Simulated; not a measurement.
# TiSi2 with a Si vacancy: spectral function in the small cell's zone, part 2 of 3

Aim: the bands of TiSi2 with a Si vacancy unfolded onto the small cell's zone, to see what the defect does to them.

DFT, PBE, plane-wave PAW, default files, scalar-relativistic.

So far. Step 2 (The host crystal): The DOS rests on a finite mesh, so a small value at the Fermi level is uncertain. At the Fermi level the DOS is 1.35 states/eV a cell, and on the broadened curves Ti 3d holds 73 % of the total there.

**4. Unfolding onto the small cell**

The supercell folds the bands of 4 small cells together. Projecting each state on the small cell's wave vectors undoes that and gives the initial-state part of what angle-resolved photoemission maps, without matrix elements.

input.yaml reads:

```yaml
crystal:
  lattice:
    - [-1.765105025, -6.759281535, 0.0]
    - [7.0604201, 0.0, 0.0]
    - [3.53021005, 0.0, 7.13034794]
  atoms:
    - { symbol: Ti, position: [0.1999856951, 0.9837212387, 0.1322805517] }
    - { symbol: Ti, position: [0.2031664603, 0.4892301596, 0.1236117266] }
    - { symbol: Ti, position: [0.1999856951, 0.2410017904, 0.6177194483] }
    - { symbol: Ti, position: [0.2031664603, 0.7378418862, 0.6263882734] }
    - { symbol: Ti, position: [0.7941589711, 0.261764987, 0.3737537634] }
    - { symbol: Ti, position: [0.7941589711, 0.7605187504, 0.3762462366] }
    - { symbol: Ti, position: [0.80137823, 0.5203642245, 0.875] }
    - { symbol: Ti, position: [0.7980155732, 0.0046945844, 0.875] }
    - { symbol: Si, position: [0.5018432886, 0.304220612, 0.1151825329] }
    - { symbol: Si, position: [0.5017677575, 0.8312753911, 0.1154979438] }
    - { symbol: Si, position: [0.5018432886, 0.5444031449, 0.6348174671] }
    - { symbol: Si, position: [0.5017677575, 0.0717733349, 0.6345020562] }
    - { symbol: Si, position: [0.4981912433, 0.931758405, 0.3856823675] }
    - { symbol: Si, position: [0.4981912433, 0.4424407725, 0.3643176325] }
    - { symbol: Si, position: [0.4998407185, 0.6873640917, 0.875] }
    - { symbol: Si, position: [0.873560411, 0.1573957569, 0.1195053945] }
    - { symbol: Si, position: [0.8844641406, 0.659851464, 0.1248053594] }
    - { symbol: Si, position: [0.873560411, 0.4019011515, 0.6304946055] }
    - { symbol: Si, position: [0.8844641406, 0.9096568234, 0.6251946406] }
    - { symbol: Si, position: [0.1150061949, 0.0927030482, 0.3724267345] }
    - { symbol: Si, position: [0.1150061949, 0.5901297826, 0.3775732655] }
    - { symbol: Si, position: [0.1282745321, 0.3370520135, 0.875] }
    - { symbol: Si, position: [0.1288322613, 0.8515939966, 0.875] }
kpoints:
  mp_grid: { grid: [4, 6, 6] }
scf:
  occupations: { method: fermi_dirac, width: 0.05 }
  n_extra_bands: 24
hamiltonian:
  xc: pbe
  pseudopotentials: { kind: paw }
output:
  forces: true
  stress: true
  dos:
    projected:
      site_lists:
        Ti: [0, 1, 2, 3, 4, 5, 6, 7]
        Si: [8, 9, 10, 11, 12, 13, 14, 15, 16, 17, 18, 19, 20, 21, 22]
    de: 0.05
    e_range: [-30, 12]
    method: { smearing: { sigma: 0.1, scheme: gaussian } }
  eigenstates:
    kpoints:
      - [0.0, 0.0, 0.0]
      - [-0.125, 0.0, 0.0]
      - [-0.25, 0.0, 0.0]
      - [-0.375, 0.0, 0.0]
      - [-0.5, 0.0, 0.0]
      - [0.470881, 0.116476, 0.058238]
      # [... 20 more points ...]
      - [0.0, 0.0, -0.125]
      - [-0.267048, 0.068192, -0.465904]
    e_range: [-9.0, 4.0]
    unfold: { supercell_matrix: [[0, -1, 0], [2, 2, 0], [1, 1, 2]] }
```

The run is started by

```console
> dft run input.yaml --threads 2 --pin off --max-ram 6144MiB --backend cpu --events-out ev --progress --plain --runs-dir out
```

Numbers of over 12 decimals in the logs are rounded to 6 here.

The log of the run:

```text
[...]
Crystal: 23 atoms, lattice volume = 340.284 Å³
Basis set: ecut = 420 eV, 6681 PW (Γ), exchange–correlation on 96×96×108 points (8 copies of the dense FFT grid, shifted against one another)
Bands: 102, of which v1, the nominal top of the filled ones, is band 78 counted from 1 (77 counted from 0)
Symmetry: 2 space group operations
[...]
k-points: 47 of 144 (time reversal used)
[...]
SCF iter   1: F=—  HF=-29546.793346 eV  |F-HF|=—  |Δ(HF+E_count)|=         —  Δρ=4.21e-3  dr2=1.05e-1  ethr=1.77e-3  ⟨swp⟩=6.6  Hψ=21356  notcnv=0  defer=85
[...]
SCF iter   7: F=-29546.781092 eV  HF=-29546.781092 eV  |F-HF|=3.34e-8  |Δ(HF+E_count)|=   1.72e-8  Δρ=3.49e-6  dr2=9.43e-8  ethr=6.41e-11  ⟨swp⟩=13.9  Hψ=21912  notcnv=0
SCF 1 converged in 7 iterations: F = -29546.781092 eV  dr2 = 9.43e-8
[...]
NSCF: frozen V_eff on 28 k-points
SCF converged after 7 iterations
Free energy (F): -29546.781092 eV
[...]
Internal energy: -29546.720143 eV  (E = F + TS)
E sigma→0 (E₀):  -29546.750618 eV
Entropy (-TS):   -0.060949 eV (-2.650 meV/atom)
Fermi energy:    12.052496 eV
[...]
--- Forces (eV/Å), atoms counted from 1 ---
  atom   1  Ti    -0.00048935    -0.00185918     0.00124385
  atom   2  Ti    -0.00131376    -0.00440626     0.00246938
  atom   3  Ti    -0.00048935    -0.00185918    -0.00124385
  atom   4  Ti    -0.00131376    -0.00440626    -0.00246938
  atom   5  Ti    -0.00027756    -0.00130656     0.00033488
  atom   6  Ti    -0.00027756    -0.00130656    -0.00033488
  atom   7  Ti     0.00138847     0.00399347     0.00000000
  atom   8  Ti     0.00109389     0.00572418     0.00000000
  atom   9  Si    -0.00045077    -0.00103411     0.00069591
  atom  10  Si     0.00008989    -0.00090540     0.00031661
  atom  11  Si    -0.00045077    -0.00103411    -0.00069591
  atom  12  Si     0.00008989    -0.00090540    -0.00031661
  atom  13  Si     0.00000684     0.00380969     0.00049116
  atom  14  Si     0.00000684     0.00380969    -0.00049116
  atom  15  Si    -0.00076153    -0.00091606     0.00000000
  atom  16  Si     0.00195885     0.00173041     0.00216856
  atom  17  Si    -0.00138296    -0.00123005     0.00093661
  atom  18  Si     0.00195885     0.00173041    -0.00216856
  atom  19  Si    -0.00138296    -0.00123005    -0.00093661
  atom  20  Si     0.00094079     0.00157054    -0.00153841
  atom  21  Si     0.00094079     0.00157054     0.00153841
  atom  22  Si     0.00142299    -0.00055915     0.00000000
  atom  23  Si    -0.00131305    -0.00104646     0.00000000
  max |Σ_I F_I| component: 6.58e-5 eV/Å
--- Stress (GPa, compression-positive) ---
       -0.034287       0.112036       0.000000
        0.112036      -0.326451       0.000000
        0.000000       0.000000      -0.261521
  P = ⅓ Tr σ = -0.2074 GPa (-2.074 kbar)
--- Band table (eV; the first three rows and the last of 47) ---
  k-point 0: bands = [... 74 lower, 10.9495, 11.2858, 11.7162, 12.5270, 12.7295, 12.8445, 13.1117, 13.2908, ... 20 higher]
  k-point 1: bands = [... 74 lower, 11.0833, 11.5148, 11.7315, 12.3984, 12.6058, 12.7806, 12.9323, 13.0260, ... 20 higher]
  k-point 2: bands = [... 74 lower, 11.5151, 11.7777, 11.9210, 12.0880, 12.4655, 12.6151, 12.6426, 12.7388, ... 20 higher]
  k-point 46: bands = [... 74 lower, 11.4660, 11.6792, 11.7938, 12.0330, 12.0698, 12.2443, 12.4479, 12.8461, ... 20 higher]
```

Elapsed: 3 min, on 2 threads of Arm Neoverse V2, shared host; peak memory 1.6 GiB.

This step gave:

```
pressure                                       : -0.2074 GPa
share of occupied states in no projected shell : 0.0169 of the occupied states in the window
DOS at the Fermi level                         : 7.333 states/eV/cell
```

A(k,E), total over k along the path and E. Zero: Fermi level.

Ten even steps from '0' (0.04 eV⁻¹) to '9' (5.31 eV⁻¹), each cell a mean:
```
533323246522457645453235768932
421141035654444334885457677875
677513432368654223443330000033
455543212332455445433300000002
111377532101202343231000000012
011123566422101231112000000023
122322222563211211112200000121
433212233345544455543321111211
976431100134599755542123322235
655774111334774311134212245442
332225544531322110002434557965
121101322101111110000376554445
010000021001001001000123212100
001010000001000100101210011000
001232222010000000244331120000
000014311210000111210013310000
000121022210000012000001100000
001100000010000011000001100000
001000000010000001000123210000
010000000012000020114310132000
200000010100222201231002213210
000000002100000001101244455532
```
Columns: k along the path (Å⁻¹) from 0 to 4.91 (not evenly spaced); rows upwards: E (eV) from -8.7 to 2.56.

Peaks of A(k,E) at the labelled points: for each region the eleven nearest the zero at most, each over 6 % of that point's highest, and the highest may be left out; weight and spread sum the levels within three half widths or 0.3 eV, so near peaks share levels. Peaks of the spectral function, the first 40 of 85 rows:

```csv
point,weight on,E (eV),A (1/eV),weight near the peak,rms spread of levels (eV)
Γ,total,-3.04,1.88,1.09,0.184
Γ,total,-2.78,1.709,0.903,0.131
Γ,total,-2.16,5.879,2.271,0.086
Γ,total,-1.74,8.545,3.571,0.126
Γ,total,-0.78,1.055,0.227,0
Γ,total,-0.34,0.798,0.179,0
Γ,total,0.68,3.485,1.035,0.051
Γ,total,1.06,4.054,2.281,0.138
Γ,total,1.3,4.585,2.349,0.136
Γ,total,1.78,4.041,1.515,0.106
Γ,total,2.4,4.919,1.835,0.069
Y,total,-4.9,2.618,0.978,0.074
Y,total,-2.94,2.116,0.927,0.106
Y,total,-2.74,1.913,1.115,0.146
Y,total,-2.14,4.863,2.556,0.16
Y,total,-1.66,3.653,1.52,0.097
Y,total,-1.36,2.592,1.497,0.181
Y,total,-0.8,2.745,0.85,0.034
Y,total,-0.1,1.59,0.418,0.011
Y,total,0.62,3.702,1.126,0.059
Y,total,1.12,8.769,3.164,0.063
Y,total,2.46,3.211,1.21,0.087
C_0,total,-1.22,2.532,1.233,0.12
C_0,total,-1.06,2.573,1.394,0.144
C_0,total,-0.86,1.622,0.841,0.12
C_0,total,-0.16,4.461,2.401,0.142
C_0,total,0.24,1.808,0.936,0.188
C_0,total,0.54,2.141,0.943,0.16
C_0,total,0.92,1.091,0.322,0.105
C_0,total,1.58,3.318,1.988,0.133
C_0,total,1.72,3.418,2.015,0.133
C_0,total,1.86,3.546,2.248,0.18
C_0,total,2.32,5.858,2.416,0.097
SIGMA_0,total,-1.22,2.532,1.233,0.12
SIGMA_0,total,-1.06,2.573,1.394,0.144
SIGMA_0,total,-0.86,1.622,0.841,0.12
SIGMA_0,total,-0.16,4.461,2.401,0.142
SIGMA_0,total,0.24,1.808,0.936,0.188
SIGMA_0,total,0.54,2.141,0.943,0.16
SIGMA_0,total,0.92,1.091,0.322,0.105
```

The DOS has structure finer than the step of the table below, so its rows give means over 0.5 eV, whole bins alone (the curve runs from -14.1 to 2.27 eV). Peaks (eV: height): total -1.93: 18.2, 1.98: 29.6; Si 3p -7.03: 2.28, -4.83: 6.03, -2.23: 9.11, 1.77: 4.15; Ti 3d -1.82: 8.43, 1.98: 22.4; Si 3s -10.32: 3.68, -9.93: 3.31, -9.12: 2.93, -7.03: 3.42; Ti 4s -11.62: 0.870, -11.22: 0.792, -10.72: 0.828, 1.98: 0.752.

* holds the states left over by the projection beside any projected weight of its own. Table of DOS by E, zero at the Fermi level; means over each step; values in states/eV/cell:

```csv
E (eV),total,Si 3p,Ti 3d,Si 3s,Ti 4s,Ti 4p*
-13.0,0,0,0,0,0,0
-12.5,0.225,0.00793,5.1e-4,0.117,0.0991,3.5e-4
-12.0,1.63,0.149,0.00622,0.848,0.618,0.00866
-11.5,2.65,0.426,0.0223,1.40,0.777,0.0262
-11.0,3.33,0.696,0.0575,1.80,0.737,0.0431
-10.5,5.08,1.19,0.165,2.96,0.685,0.0821
-10.0,5.21,1.41,0.259,3.02,0.429,0.0875
-9.5,4.72,1.43,0.319,2.62,0.280,0.0744
-9.0,4.42,1.44,0.359,2.37,0.195,0.0645
-8.5,4.47,1.48,0.455,2.31,0.172,0.0579
-8.0,4.60,1.60,0.519,2.20,0.222,0.0524
-7.5,5.31,1.88,0.613,2.49,0.250,0.0685
-7.0,5.53,1.82,0.735,2.71,0.183,0.0765
-6.5,4.15,1.30,0.605,2.03,0.162,0.0552
-6.0,4.88,2.02,0.680,1.74,0.379,0.0627
-5.5,5.43,3.03,0.664,1.22,0.439,0.0744
-5.0,7.48,4.71,0.963,1.18,0.499,0.125
-4.5,8.24,5.09,1.27,1.18,0.543,0.153
-4.0,8.09,5.11,1.45,0.919,0.448,0.174
-3.5,10.7,6.92,2.12,0.987,0.406,0.278
-3.0,13.5,8.48,3.40,0.954,0.269,0.373
-2.5,15.3,8.74,5.04,0.860,0.214,0.452
-2.0,17.6,8.65,7.60,0.695,0.163,0.497
-1.5,14.8,6.08,7.61,0.556,0.111,0.456
-1.0,12.1,4.16,6.99,0.462,0.0816,0.437
-0.5,10.1,2.72,6.57,0.326,0.0775,0.421
0.0,7.67,1.55,5.52,0.161,0.0747,0.361
0.5,7.94,1.24,6.12,0.144,0.0616,0.379
1.0,12.4,2.29,8.83,0.529,0.138,0.603
1.5,19.1,3.49,12.9,1.39,0.326,0.972
2.0,26.1,3.73,19.2,1.50,0.596,1.04
```

Sums over each group's atoms; a table of it gives point samples, which can step over narrow peaks. DOS of the group against E, zero at the Fermi level; values in states/eV:

```csv
E (eV),Si: Si 3p,Ti: Ti 3d,Si: Si 3s,Ti: Ti 4s
-13.0,0,0,0,0
-12.5,0.00218,2.1e-4,0.0544,0.0479
-12.0,0.145,0.00600,0.871,0.647
-11.5,0.399,0.0209,1.32,0.733
-11.0,0.663,0.0540,1.72,0.713
-10.5,1.16,0.158,2.88,0.674
-10.0,1.39,0.256,2.96,0.415
-9.5,1.43,0.314,2.56,0.267
-9.0,1.44,0.350,2.37,0.193
-8.5,1.60,0.475,2.49,0.185
-8.0,1.70,0.544,2.31,0.242
-7.5,1.97,0.633,2.61,0.253
-7.0,1.91,0.777,2.87,0.185
-6.5,1.29,0.585,1.99,0.163
-6.0,2.13,0.708,1.79,0.408
-5.5,3.19,0.697,1.24,0.472
-5.0,4.62,0.931,1.15,0.484
-4.5,5.03,1.28,1.21,0.533
-4.0,5.04,1.44,0.934,0.443
-3.5,6.54,1.98,0.939,0.379
-3.0,8.47,3.37,0.932,0.259
-2.5,8.65,4.91,0.845,0.215
-2.0,8.71,7.67,0.687,0.163
-1.5,5.85,7.42,0.552,0.109
-1.0,4.13,6.96,0.459,0.0818
-0.5,2.75,6.51,0.325,0.0757
0.0,1.51,5.48,0.156,0.0755
0.5,1.24,6.31,0.142,0.0627
1.0,2.30,8.79,0.516,0.137
1.5,3.44,12.6,1.47,0.311
2.0,3.74,20.6,1.48,0.649
```

This run's widths, added to any smearing of the DOS itself: Gaussian 0.35 eV, Lorentzian 0.1 eV plus 0.08 an eV of depth. The intensity by binding energy, zero at the Fermi level; values in % of the maximum within 13 eV:

```csv
binding energy (eV),21.2 eV,150 eV,1486.7 eV,9251.7 eV
-1,2.10,2.14,2.76,1.78
0,44.7,40.9,29.0,9.76
1,91.7,87.3,73.0,27.9
2,95.2,97.2,99.6,42.4
3,49.7,58.2,89.2,52.2
4,25.2,33.0,71.0,54.4
5,17.3,24.9,70.6,62.3
6,12.1,18.1,71.3,73.0
7,11.7,18.3,86.6,92.1
8,9.44,15.8,81.0,87.3
9,7.56,14.1,82.3,90.7
10,5.92,12.8,87.3,99.9
11,2.93,8.29,64.2,77.0
12,-,3.98,33.2,41.4
13,-,1.40,10.4,12.7
14,-,0.724,4.71,5.55
```

Maxima picked by a test of local sharpness, so broad peaks and shoulders can be missing; peaks within 0.45 eV of a curve's cut are left out. Valence peaks, by row:

```csv
photon energy (eV),binding energy (eV),height (% of the maximum within 13 eV),main shell,its share (%)
21.2,1.75,100,Ti 3d,93.67
150,7.1,18.42,Ti 3d,39.33
150,1.8,100,Ti 3d,80.12
1487,9.95,87.42,Si 3s,85.55
1487,7.2,88.28,Si 3s,82.86
1487,4.7,74.06,Si 3s,52.25
1487,2.1,100,Si 3p,39.76
9252,10.05,100,Si 3s,87.89
9252,7.25,94.15,Si 3s,91.52
9252,4.8,63.4,Si 3s,72.66
```

Shapes are the site's partial DOS without matrix elements, which overweights lines from ligand s bands. The intensity by emission energy less the core level's binding energy, zero at the Fermi level; read off at these points; values in % of the unpolarised maximum:

```csv
emission energy less the core level's binding energy (eV),Ti L-alpha,Si K-beta,"Si K-beta, E along x","Si K-beta, E along y","Si K-beta, E along z","Si L2,3"
-14.0,0.304,1.37,1.21,1.34,1.56,4.51
-13.0,0.435,2.26,1.95,2.22,2.61,10.3
-12.0,0.759,4.81,4.06,4.77,5.59,34.2
-11.0,1.70,9.96,7.80,10.3,11.7,70.3
-10.0,3.55,15.6,11.5,15.2,20.0,99.9
-9.0,5.34,18.5,15.2,14.9,25.4,93.6
-8.0,7.32,21.4,17.9,18.7,27.6,89.9
-7.0,9.38,24.3,19.6,25.8,27.6,95.5
-6.0,10.3,31.3,30.6,32.9,30.4,69.7
-5.0,14.7,52.9,54.4,53.9,50.4,51.6
-4.0,23.3,69.4,74.8,68.9,64.6,42.0
-3.0,47.5,94.9,109,87.1,88.3,40.2
-2.4,73.7,99.9,119,98.0,82.7,35.6
-2.2,83.9,98.7,118,99.3,79.0,33.3
-2.0,92.4,95.3,113,97.7,75.5,30.7
-1.5,100.0,78.0,84.4,84.1,65.6,25.2
-1.0,94.3,57.2,57.0,63.3,51.2,20.8
0.0,47.7,20.9,21.0,21.4,19.7,6.29
1.0,3.70,5.00,5.26,5.13,4.57,1.19
```

Sums over each group's atoms; left-over states aren't shared out by site. Site centres, by row:

```csv
group,element,shell,occupied states,centre of occupied part (eV),centre up to the window's top (eV)
Ti,Ti,4s,4.243,-7.525,-6.354
Ti,Ti,3d,25.81,-2.412,-0.4605
Si,Si,3s,19.03,-7.53,-6.652
Si,Si,3p,40.74,-4.019,-3.304
```

The spectra weight each projected shell by its atomic cross section (Dirac–Hartree–Slater) and angular factor, for unpolarised light with the analyser at 60° from the beam. Broadening, on top of any smearing of the DOS itself: a Gaussian of 0.35 eV and a Lorentzian of 0.1 eV plus 0.08 times the binding energy (full widths), Fermi edge at 20 K. Curves are cut 10 eV under the photon energy, above any shell that the free atom's threshold puts out of reach, or at the lower edge of the window: 11.2 eV at 21.2 eV, 14.2 eV at 150 eV, 14.2 eV at 1486.7 eV and 14.2 eV at 9251.7 eV. A star in tables and legends marks shells that hold the states left over by the projection (1.7 % of the filled ones), a stand-in for orbitals that the files don't project on. Dipole terms alone, which is rough above 3 keV; no background, satellites or final-state effects.

How the area divides among the shells (%):

```csv
shell,21.2 eV,150 eV,1486.7 eV,9251.7 eV
Si 3s,3.4,12.3,60.3,81.5
Si 3p,8.3,21.7,20.2,4.8
Ti 4s,0.4,0.9,5.7,12.5
Ti 3d,87.8,64.9,13.1,0.9
```

Cross sections used, in Mb an electron:

```csv
shell,21.2 eV,150 eV,1486.7 eV,9251.7 eV
Si 3s,0.13,0.041,5.3e-4,4.8e-6
Si 3p,0.15,0.034,8.8e-5,1.4e-7
Ti 4s,0.081,0.013,2.3e-4,3.3e-6
Ti 3d,2.5,0.16,9.2e-5,4.2e-8
```

The largest force component on a free atom is 0.006 eV/Å, so the atoms are at rest for these settings too. At the Fermi level the DOS is 7.33 states/eV a cell, and on the broadened curves Ti 3d holds 73 % of the total there.

(Part 2 of 3 ends here.)

[Logs are printed without paths, hosts, clocks, repeated set-up lines and the standing remarks that a program may print on its own settings, such as how far it seeks lower states.]

[Hosts, paths, dates, database ids (printed as entryN), source tags and the programs' standing remarks are cut or masked in the printed files.]

[Maps of the electrostatic potential energy from the program leave out the sawtooth potential of an applied field or a dipole correction, so their vacuum need not be flat; work functions include it.]
